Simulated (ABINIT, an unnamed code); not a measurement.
# LiTaO3 (R3c): G0W0 with ABINIT, start to end, part 2 of 3

Wanted: ground state, empty states, screening and self-energy for LiTaO3 (R3c).

ABINIT 10.8.3; LDA and many-body steps on it, plane waves. Known limits of the many-body steps: not at the basis limit; no spin-orbit coupling.

So far. Step 2 (Ground state): The gap is indirect, with the least direct gap 0.02 eV higher.

## 3. Bands along the symmetry lines

Level of this step: DFT, LDA, plane waves, norm-conserving pseudopotentials (ABINIT).

Levels along a band path, at the cheap level, show where the edges lie and whether the meshes to come will hold them.

run.abi reads:

```
acell 3*1.0 Angstrom
rprim 
  2.576999999999 1.487831643701 4.594333333300
  -2.576999999999 1.487831643701 4.594333333300
  -0.000000000000 -2.975663287402 4.594333333300
ntypat 3
znucl 3 73 8
natom 10
typat 1 1 2 2 3 3 3 3 3 3
xred 
  0.280800000000 0.280800000000 0.280800000000
  0.780800000000 0.780800000000 0.780800000000
  0.000900000000 0.000900000000 0.000900000000
  0.500900000000 0.500900000000 0.500900000000
  0.119270000000 0.363700000000 0.726430000000
  0.726430000000 0.119270000000 0.363700000000
  0.363700000000 0.726430000000 0.119270000000
  0.226430000000 0.863700000000 0.619270000000
  0.863700000000 0.619270000000 0.226430000000
  0.619270000000 0.226430000000 0.863700000000
pp_dirpath "pseudos"
pseudos "Li.upf, Ta.upf, O.upf"
ecut 36
iscf -2
irdden 1
kptopt 0
nkpt 31
kpt 
  0.00000000 0.00000000 0.00000000
  -0.12500000 -0.12500000 -0.12500000
  -0.25000000 -0.25000000 -0.25000000
  -0.37500000 -0.37500000 -0.37500000
  -0.50000000 -0.50000000 -0.50000000
  -0.50000000 -0.43414546 -0.56585454
  -0.50000000 -0.36829091 -0.63170909
  -0.50000000 -0.30243636 -0.69756363
  -0.50000000 -0.23658182 -0.76341818
  -0.23658182 0.23658182 -0.50000000
  -0.17743636 0.17743636 -0.50000000
  -0.11829091 0.11829091 -0.50000000
  -0.05914546 0.05914546 -0.50000000
  0.00000000 0.00000000 -0.50000000
  0.00000000 0.00000000 -0.37500000
  0.00000000 0.00000000 -0.25000000
  0.00000000 0.00000000 -0.12500000
  0.00000000 0.00000000 0.00000000
  0.00000000 0.09207273 -0.09207273
  0.00000000 0.18414546 -0.18414546
  0.00000000 0.27621818 -0.27621818
  -0.00000000 0.36829091 -0.36829091
  -0.36829091 0.00000000 -0.63170909
  -0.40121818 0.00000000 -0.59878182
  -0.43414546 0.00000000 -0.56585454
  -0.46707273 0.00000000 -0.53292727
  -0.50000000 0.00000000 -0.50000000
  -0.37500000 0.00000000 -0.37500000
  -0.25000000 0.00000000 -0.25000000
  -0.12500000 0.00000000 -0.12500000
  0.00000000 0.00000000 0.00000000
istwfk *1
nband 41
nbdbuf 2
tolwfr 1e-08
nstep 40
prtwf 0
prtvol 0
indata_prefix "in"
outdata_prefix "out"
tmpdata_prefix "tmp"
```

Run with:

```console
OMP_NUM_THREADS=1 mpirun -n 16 abinit run.abi > log
```

Numbers of over 12 decimals in the logs are rounded to 6 here.

Output:

```text
.Version 10.8.3 of ABINIT. v10.8.2 released Aug 2026.

 Symmetries : space group R3 c (#161); Bravais hR (rhombohedral)
[... echo of the input left out ...]
== DATASET  1 ==================================================================
-   mpi_nproc: 16, omp_nthreads: 1 (-1 if OMP is not activated)

--- !DatasetInfo
iteration_state: {dtset: 1, }
dimensions: {natom: 10, nkpt: 31, mband: 41, nsppol: 1, nspinor: 1, nspden: 1, mpw: 7380, }
cutoff_energies: {ecut:  36.0, pawecutdg:  -1.0, }
electrons: {nelect:   6.80000000E+01, charge:   0.00000000E+00, occopt:   1.00000000E+00, tsmear:   1.00000000E-02, }

 Real(R)+Recip(G) space primitive vectors, cartesian coordinates (Bohr,Bohr^-1):
 R(1)=  4.8698242  2.8115943  8.6820317  G(1)=  0.1026731  0.0592783  0.0383935
 R(2)= -4.8698242  2.8115943  8.6820317  G(2)= -0.1026731  0.0592783  0.0383935
 R(3)=  0.0000000 -5.6231887  8.6820317  G(3)=  0.0000000 -0.1185567  0.0383935
 Unit cell volume ucvol=  7.1324472E+02 bohr^3
 Angles (23,13,12)=  5.61709503E+01  5.61709503E+01  5.61709503E+01 degrees

 getcut: wavevector=  0.0000  0.0000  0.0000  ngfft=  60  60  60
         ecut(hartree)=     36.000   => boxcut(ratio)=   2.14780

--- Pseudopotential description ------------------------------------------------
- Li Generated using ONCVPSP code by D. R. Hamann
-  3.00000   3.00000  180309                  znucl, zion, pspdat
12 -1012 1 -1 1944                            pspcod,pspxc,lmax,lloc,mmax
     nproj     2     2     0     0
  pspatm : epsatm=    2.61415252
         --- l  ekb(1:nproj) -->
             0   -4.854561   -1.448487
             1   -2.179236   -0.444438
 pspatm: atomic psp has been read  and splines computed

- Ta Generated using ONCVPSP code by D. R. Hamann
- 73.00000  13.00000  180309                  znucl, zion, pspdat
12 -1012 3 -1 1432                            pspcod,pspxc,lmax,lloc,mmax
     nproj     2     2     2     2
  pspatm : epsatm=   21.65286212
         --- l  ekb(1:nproj) -->
             0   11.831622    1.485322
[...]
pspatm: atomic psp has been read  and splines computed

- O Generated using ONCVPSP code by D. R. Hamann
-  8.00000   6.00000  201201                  znucl, zion, pspdat
12 -1012 2 -1 926                             pspcod,pspxc,lmax,lloc,mmax
     nproj     2     2     1     0
  pspatm : epsatm=    6.27558587
         --- l  ekb(1:nproj) -->
[...]
2   -1.033686
 pspatm: atomic psp has been read  and splines computed

--------------------------------------------------------------------------------

================================================================================
 prteigrs : about to open file out_EIG
 Non-SCF case, kpt    1 (  0.00000  0.00000  0.00000), residuals and eigenvalues=
  3.07E-09  8.40E-09  7.94E-09  5.97E-09  1.60E-09  2.22E-09  2.82E-09  5.10E-09
[...]
2.9603E-01  3.5973E-01  3.5973E-01  3.7960E-01  3.9557E-01

--- !ResultsGS
iteration_state: {dtset: 1, }
comment   : Summary of ground state results
lattice_vectors:
- [  4.8698242,   2.8115943,   8.6820317, ]
- [ -4.8698242,   2.8115943,   8.6820317, ]
- [ -0.0000000,  -5.6231887,   8.6820317, ]
lattice_lengths: [  10.34398,   10.34398,   10.34398, ]
lattice_angles: [ 56.171,  56.171,  56.171, ] # degrees, (23, 13, 12)
lattice_volume:   7.1324472E+02
convergence: {deltae:  0.000E+00, res2:  0.000E+00, residm:  9.972E-09, diffor:  0.000E+00, }
etotal    :  -2.44164345E+02
entropy   :   0.00000000E+00
fermie    :   1.43679842E-01
cartesian_stress_tensor: null
pressure_GPa: null
xred      :
- [  2.8080E-01,   2.8080E-01,   2.8080E-01, Li]
- [  7.8080E-01,   7.8080E-01,   7.8080E-01, Li]
- [  9.0000E-04,   9.0000E-04,   9.0000E-04, Ta]
- [  5.0090E-01,   5.0090E-01,   5.0090E-01, Ta]
- [  1.1927E-01,   3.6370E-01,   7.2643E-01,  O]
- [  7.2643E-01,   1.1927E-01,   3.6370E-01,  O]
- [  3.6370E-01,   7.2643E-01,   1.1927E-01,  O]
- [  2.2643E-01,   8.6370E-01,   6.1927E-01,  O]
- [  8.6370E-01,   6.1927E-01,   2.2643E-01,  O]
- [  6.1927E-01,   2.2643E-01,   8.6370E-01,  O]
cartesian_forces: null
force_length_stats: {min: null, max: null, mean: null, }

 Integrated electronic density in atomic spheres:
 ------------------------------------------------
 Atom  Sphere_radius  Integrated_density
[...]
================================================================================

 ----iterations are completed or convergence reached----

 Mean square residual over all n,k,spin=   51.342E-10; max=  99.723E-10
 reduced coordinates (array xred) for   10 atoms
[...]
0.863700000000      0.619270000000      0.226430000000
       0.619270000000      0.226430000000      0.863700000000

 cartesian coordinates (angstrom) at end:
    1     -0.000000    -0.000000     3.870266
    2      0.000000     0.000000    10.761766
    3     -0.000000    -0.000000     0.012405
[...]
9      0.629896     1.532630     7.853553
   10      1.012349    -1.311821     7.853553
 length scales=  1.889726125908  1.889726125908  1.889726125908 bohr
              =  1.000000000000  1.000000000000  1.000000000000 angstroms
 prteigrs : about to open file out_EIG
 Eigenvalues (hartree) for nkpt=  31  k points:
 kpt#   1, nband= 41, wtk=  1.00000, kpt=  0.0000  0.0000  0.0000 (reduced coord)
[...]
kpt#   2, nband= 41, wtk=  1.00000, kpt= -0.1250 -0.1250 -0.1250 (reduced coord)
[...]
kpt#   3, nband= 41, wtk=  1.00000, kpt= -0.2500 -0.2500 -0.2500 (reduced coord)
[...]
kpt#  30, nband= 41, wtk=  1.00000, kpt= -0.1250  0.0000 -0.1250 (reduced coord)
[...]
0.40534
 kpt#  31, nband= 41, wtk=  1.00000, kpt=  0.0000  0.0000  0.0000 (reduced coord)
[...]
0.06415    0.09527    0.11513    0.11868    0.11868    0.12572    0.12572    0.12960
   0.14291    0.14291    0.28318    0.28318    0.29603    0.35973    0.35973    0.37960
   0.39557

== END DATASET(S) ==============================================================
================================================================================

 -outvars: echo values of variables after computation  --------
            nband          41
             nkpt          31
          spgroup         161
 [... the other variables as echoed above ...]

 Calculation completed.
```

Numbers from this step:

```yaml
gap: 3.798 eV
k_of_the_valence_top: -0.125, -0.125, -0.125
k_of_the_conduction_bottom: 0, 0, 0
least_direct_gap: 3.817 eV
```

The gap is 3.798 eV, +0.002 eV from the run before at this level.

The electronic bands at the labelled points (eV, zero at the top of the highest filled band):

| point | band 31 | band 32 | band 33 | band 34 | band 35 | band 36 | band 37 | band 38 |
| --- | --- | --- | --- | --- | --- | --- | --- | --- |
| Γ | -0.49 | -0.38 | -0.02 | -0.02 | 3.80 | 3.80 | 4.15 | 5.88 |
| halfway | -0.53 | -0.53 | -0.02 | -0.02 | 4.42 | 4.42 | 4.46 | 5.98 |
| T | -0.30 | -0.30 | -0.30 | -0.30 | 5.17 | 5.17 | 5.47 | 5.47 |
| halfway | -0.58 | -0.58 | -0.29 | -0.29 | 4.76 | 4.76 | 5.35 | 5.35 |
| H2 | -0.70 | -0.70 | -0.31 | -0.31 | 4.37 | 4.37 | 5.22 | 5.22 |
| jump to H0 | -0.70 | -0.70 | -0.31 | -0.31 | 4.37 | 4.37 | 5.22 | 5.22 |
| halfway | -0.48 | -0.48 | -0.21 | -0.21 | 4.36 | 4.36 | 5.28 | 5.28 |
| L | -0.35 | -0.35 | -0.24 | -0.24 | 4.60 | 4.60 | 5.27 | 5.27 |
| halfway | -0.41 | -0.36 | -0.18 | -0.07 | 4.08 | 4.11 | 4.53 | 5.78 |
| Γ | -0.49 | -0.38 | -0.02 | -0.02 | 3.80 | 3.80 | 4.15 | 5.88 |
| halfway | -0.45 | -0.35 | -0.29 | -0.03 | 4.13 | 4.40 | 4.55 | 5.47 |
| S0 | -0.84 | -0.52 | -0.44 | -0.15 | 4.00 | 4.53 | 5.20 | 5.26 |
| jump to S2 | -0.84 | -0.52 | -0.44 | -0.15 | 4.00 | 4.53 | 5.20 | 5.26 |
| halfway | -0.85 | -0.65 | -0.42 | -0.20 | 3.87 | 4.52 | 5.16 | 5.22 |
| F | -0.89 | -0.58 | -0.45 | -0.26 | 3.86 | 4.51 | 5.12 | 5.19 |
| halfway | -0.58 | -0.40 | -0.21 | -0.10 | 3.89 | 4.52 | 4.71 | 5.32 |
| Γ | -0.49 | -0.38 | -0.02 | -0.02 | 3.80 | 3.80 | 4.15 | 5.88 |

## 4. Empty states on the mesh, 4×4×4 mesh, 569 bands

The sums over transitions need many empty states on a uniform mesh; this step solves for them.

run.abi reads:

```
acell 3*1.0 Angstrom
rprim 
  2.576999999999 1.487831643701 4.594333333300
  -2.576999999999 1.487831643701 4.594333333300
  -0.000000000000 -2.975663287402 4.594333333300
ntypat 3
znucl 3 73 8
natom 10
typat 1 1 2 2 3 3 3 3 3 3
xred 
  0.280800000000 0.280800000000 0.280800000000
  0.780800000000 0.780800000000 0.780800000000
  0.000900000000 0.000900000000 0.000900000000
  0.500900000000 0.500900000000 0.500900000000
  0.119270000000 0.363700000000 0.726430000000
  0.726430000000 0.119270000000 0.363700000000
  0.363700000000 0.726430000000 0.119270000000
  0.226430000000 0.863700000000 0.619270000000
  0.863700000000 0.619270000000 0.226430000000
  0.619270000000 0.226430000000 0.863700000000
pp_dirpath "pseudos"
pseudos "Li.upf, Ta.upf, O.upf"
ecut 36
ngkpt 4 4 4
nshiftk 1
shiftk 0 0 0
kptopt 1
chksymbreak 0
iscf -2
irdden 1
istwfk *1
nband 569
nbdbuf 50
tolwfr 1e-09
nstep 60
prtvol 0
indata_prefix "in"
outdata_prefix "out"
tmpdata_prefix "tmp"
```

Run with:

```console
OMP_NUM_THREADS=1 mpirun -n 13 abinit run.abi > log
```

Output:

```text
.Version 10.8.3 of ABINIT. v10.8.2 released Aug 2026.

 Symmetries : space group R3 c (#161); Bravais hR (rhombohedral)
[... echo of the input left out ...]
== DATASET  1 ==================================================================
-   mpi_nproc: 13, omp_nthreads: 1 (-1 if OMP is not activated)

--- !DatasetInfo
iteration_state: {dtset: 1, }
dimensions: {natom: 10, nkpt: 13, mband: 569, nsppol: 1, nspinor: 1, nspden: 1, mpw: 7373, }
cutoff_energies: {ecut:  36.0, pawecutdg:  -1.0, }
electrons: {nelect:   6.80000000E+01, charge:   0.00000000E+00, occopt:   1.00000000E+00, tsmear:   1.00000000E-02, }

 Real(R)+Recip(G) space primitive vectors, cartesian coordinates (Bohr,Bohr^-1):
 R(1)=  4.8698242  2.8115943  8.6820317  G(1)=  0.1026731  0.0592783  0.0383935
 R(2)= -4.8698242  2.8115943  8.6820317  G(2)= -0.1026731  0.0592783  0.0383935
 R(3)=  0.0000000 -5.6231887  8.6820317  G(3)=  0.0000000 -0.1185567  0.0383935
 Unit cell volume ucvol=  7.1324472E+02 bohr^3
 Angles (23,13,12)=  5.61709503E+01  5.61709503E+01  5.61709503E+01 degrees

 getcut: wavevector=  0.0000  0.0000  0.0000  ngfft=  60  60  60
         ecut(hartree)=     36.000   => boxcut(ratio)=   2.14780

--- Pseudopotential description ------------------------------------------------
- Li Generated using ONCVPSP code by D. R. Hamann
-  3.00000   3.00000  180309                  znucl, zion, pspdat
12 -1012 1 -1 1944                            pspcod,pspxc,lmax,lloc,mmax
     nproj     2     2     0     0
  pspatm : epsatm=    2.61415252
         --- l  ekb(1:nproj) -->
             0   -4.854561   -1.448487
             1   -2.179236   -0.444438
 pspatm: atomic psp has been read  and splines computed

- Ta Generated using ONCVPSP code by D. R. Hamann
- 73.00000  13.00000  180309                  znucl, zion, pspdat
12 -1012 3 -1 1432                            pspcod,pspxc,lmax,lloc,mmax
     nproj     2     2     2     2
  pspatm : epsatm=   21.65286212
         --- l  ekb(1:nproj) -->
             0   11.831622    1.485322
[...]
pspatm: atomic psp has been read  and splines computed

- O Generated using ONCVPSP code by D. R. Hamann
-  8.00000   6.00000  201201                  znucl, zion, pspdat
12 -1012 2 -1 926                             pspcod,pspxc,lmax,lloc,mmax
     nproj     2     2     1     0
  pspatm : epsatm=    6.27558587
         --- l  ekb(1:nproj) -->
[...]
2   -1.033686
 pspatm: atomic psp has been read  and splines computed

--------------------------------------------------------------------------------

================================================================================
 prteigrs : about to open file out_EIG
 Non-SCF case, kpt    1 (  0.00000  0.00000  0.00000), residuals and eigenvalues=
  2.81E-11  9.33E-10  7.89E-11  6.58E-11  2.71E-11  2.23E-11  2.09E-11  2.13E-11
[...]
-2.3129E+00 -2.3128E+00 -1.3799E+00 -1.3798E+00 -1.0880E+00 -1.0880E+00
 -1.0867E+00 -1.0839E+00 -1.0839E+00 -1.0818E+00 -4.8353E-01 -4.4889E-01
 -4.4889E-01 -4.1204E-01 -4.0625E-01 -4.0625E-01 -3.2400E-02 -2.8949E-02
[...]
5.9108E+00  5.9129E+00  5.9297E+00  5.9507E+00  5.9507E+00  5.9795E+00
  5.9972E+00  5.9974E+00  6.0209E+00  6.0445E+00  6.0470E+00  6.0477E+00
  6.0510E+00  6.0569E+00  6.0649E+00  6.0846E+00  6.1307E+00
 prteigrs : prtvol=0 or 1, do not print more k-points.

--- !ResultsGS
iteration_state: {dtset: 1, }
comment   : Summary of ground state results
lattice_vectors:
- [  4.8698242,   2.8115943,   8.6820317, ]
- [ -4.8698242,   2.8115943,   8.6820317, ]
- [ -0.0000000,  -5.6231887,   8.6820317, ]
lattice_lengths: [  10.34398,   10.34398,   10.34398, ]
lattice_angles: [ 56.171,  56.171,  56.171, ] # degrees, (23, 13, 12)
lattice_volume:   7.1324472E+02
convergence: {deltae:  0.000E+00, res2:  0.000E+00, residm:  9.999E-10, diffor:  0.000E+00, }
etotal    :  -2.44164345E+02
entropy   :   0.00000000E+00
fermie    :   1.43679842E-01
cartesian_stress_tensor: null
pressure_GPa: null
xred      :
- [  2.8080E-01,   2.8080E-01,   2.8080E-01, Li]
- [  7.8080E-01,   7.8080E-01,   7.8080E-01, Li]
- [  9.0000E-04,   9.0000E-04,   9.0000E-04, Ta]
- [  5.0090E-01,   5.0090E-01,   5.0090E-01, Ta]
- [  1.1927E-01,   3.6370E-01,   7.2643E-01,  O]
- [  7.2643E-01,   1.1927E-01,   3.6370E-01,  O]
- [  3.6370E-01,   7.2643E-01,   1.1927E-01,  O]
- [  2.2643E-01,   8.6370E-01,   6.1927E-01,  O]
- [  8.6370E-01,   6.1927E-01,   2.2643E-01,  O]
- [  6.1927E-01,   2.2643E-01,   8.6370E-01,  O]
cartesian_forces: null
force_length_stats: {min: null, max: null, mean: null, }

 Integrated electronic density in atomic spheres:
 ------------------------------------------------
 Atom  Sphere_radius  Integrated_density
[...]
================================================================================

 ----iterations are completed or convergence reached----

 Mean square residual over all n,k,spin=   39.037E-11; max=  99.993E-11
 reduced coordinates (array xred) for   10 atoms
[...]
0.863700000000      0.619270000000      0.226430000000
       0.619270000000      0.226430000000      0.863700000000

 cartesian coordinates (angstrom) at end:
    1     -0.000000    -0.000000     3.870266
    2      0.000000     0.000000    10.761766
    3     -0.000000    -0.000000     0.012405
[...]
9      0.629896     1.532630     7.853553
   10      1.012349    -1.311821     7.853553
 length scales=  1.889726125908  1.889726125908  1.889726125908 bohr
              =  1.000000000000  1.000000000000  1.000000000000 angstroms
 prteigrs : about to open file out_EIG
 Eigenvalues (hartree) for nkpt=  13  k points:
 kpt#   1, nband=569, wtk=  0.01563, kpt=  0.0000  0.0000  0.0000 (reduced coord)
[...]
5.91076    5.91289    5.92971    5.95067    5.95069    5.97955    5.99717    5.99737
   6.02092    6.04445    6.04696    6.04773    6.05097    6.05690    6.06492    6.08460
   6.13068
 prteigrs : prtvol=0 or 1, do not print more k-points.

== END DATASET(S) ==============================================================
================================================================================

 -outvars: echo values of variables after computation  --------
            nband         569
             nkpt          13
          spgroup         161
 [... the other variables as echoed above ...]

 Calculation completed.
```

This step gave:

| Item | Value |
| --- | --- |
| gap | 3.817 eV |
| k of the valence top | 0, 0, 0 |
| k of the conduction bottom | 0, 0, 0 |
| least direct gap | 3.817 eV |
| k points computed | 13 |
| lowest point of the top converged band, above the valence top | 149.0610 eV |

On this mesh the gap is 3.817 eV.

## 5. Screening, 4×4×4 mesh, 519 bands, screening to 217.7 eV

The RPA dielectric matrix is built and inverted for each q.

This step: RPA screening on LDA, plane waves, norm-conserving pseudopotentials.

Edit run.abi of step 4 so:

```diff
@@ -28,10 +28,11 @@
 chksymbreak 0
-iscf -2
-irdden 1
 istwfk *1
-nband 569
-nbdbuf 50
-tolwfr 1e-09
-nstep 60
-prtvol 0
+occopt 1
+irdwfk 1
+optdriver 3
+nband 519
+ecuteps 8
+inclvkb 2
+awtr 1
+symchi 1
 indata_prefix "in"
```

Run with:

```console
OMP_NUM_THREADS=1 mpirun -n 16 abinit run.abi > log
```

Output:

```text
.Version 10.8.3 of ABINIT. v10.8.2 released Aug 2026.

 Symmetries : space group R3 c (#161); Bravais hR (rhombohedral)
[... echo of the input left out ...]
== DATASET  1 ==================================================================
-   mpi_nproc: 16, omp_nthreads: 1 (-1 if OMP is not activated)

--- !DatasetInfo
iteration_state: {dtset: 1, }
dimensions: {natom: 10, nkpt: 13, mband: 519, nsppol: 1, nspinor: 1, nspden: 1, mpw: 7373, }
cutoff_energies: {ecut:  36.0, pawecutdg:  -1.0, }
electrons: {nelect:   6.80000000E+01, charge:   0.00000000E+00, occopt:   1.00000000E+00, tsmear:   1.00000000E-02, }

 SCREENING: Calculation of the susceptibility and dielectric matrices

 Based on a program developped by R.W. Godby, V. Olevano, G. Onida, and L. Reining.
 Incorporated in ABINIT by V. Olevano, G.-M. Rignanese, and M. Torrent.
.Using double precision arithmetic ; gwpc =  8

[... cell and pseudopotentials left out ...]
--------------------------------------------------------------------------------

 ==== K-mesh for the wavefunctions ====
 Number of points in the irreducible wedge :    13
[... list of points left out ...]
 Together with  6 symmetry operations and time-reversal symmetry
 yields    64 points in the full Brillouin Zone.

 ==== Q-mesh for the screening function ====
 Number of points in the irreducible wedge :    13
[... list of points left out ...]
 Together with  6 symmetry operations and time-reversal symmetry
 yields    64 points in the full Brillouin Zone.

 setmesh: FFT mesh size selected  =    48x   48x   48
          total number of points  =       110592

 vcoul_init : cutoff-mode = AUXILIARY_FUNCTION
 q-points for optical limit:   1
     1)      0.000010    0.000020    0.000030

- screening: taking advantage of time-reversal symmetry
- Maximum band index for partially occupied states nbvw = 34
- Remaining bands to be divided among processors   nbcw = 485
- Number of bands treated by each node ~30

 Number of electrons calculated from density =   68.0000; Expected =   68.0000
 average of density, n =  0.095339
 r_s =    1.3579
 omega_plasma =   29.7845 [eV]

 calculating chi0 at frequencies [eV] :
  1    0.000000E+00    0.000000E+00
  2    0.000000E+00    2.978453E+01

--------------------------------------------------------------------------------
  q-point number  1        q = ( 0.000000, 0.000000, 0.000000) [r.l.u.]
--------------------------------------------------------------------------------
[... chi0 elements left out ...]
 For q-point:  0.000010 0.000020 0.000030
  dielectric constant =   4.9076
  dielectric constant without local fields =   5.3506

  Average fulfillment of the sum rule on Im[epsilon] for q-point    1 :     89.24  [%]
[... wings left out ...]
  q-point number  2        q = ( 0.250000, 0.000000, 0.000000) [r.l.u.]
--------------------------------------------------------------------------------
[... chi0 elements left out ...]
  Average fulfillment of the sum rule on Im[epsilon] for q-point    2 :     93.54  [%]

 [... 11 further q-points ...]
```

Numbers from this step:

- ε∞ with local fields, on this mesh, along the program's q direction: 4.908
- the same without local fields: 5.351
- plasma frequency: 29.78 eV
- plane waves in the screening matrix: 773

Local fields lower ε∞ by 8 %.

(Continued in part 3 of 3.)

[Paths, hosts, dates, memory and timing lines, banners, echoed tables and standing remarks are left out of the program output.]

[Logs are printed without paths, hosts, clocks, repeated set-up lines and the standing remarks that a program may print on its own settings, such as how far it seeks lower states.]

[Runs of the session that timed out or met a known fault of the program may be left out.]

[Hosts, paths, dates, database ids (printed as entryN), source tags and the programs' standing remarks are cut or masked in the printed files.]

[G0W0 gaps are taken among the corrected bands and points alone; a level outside them can change the order at an edge.]

[Where the unnamed code stands beside ABINIT at settings called matched, ABINIT's density can come from a denser mesh and the files from another edition; pairs whose starting gaps differed by over 0.03 eV were left out, so agreement reads better than it is.]
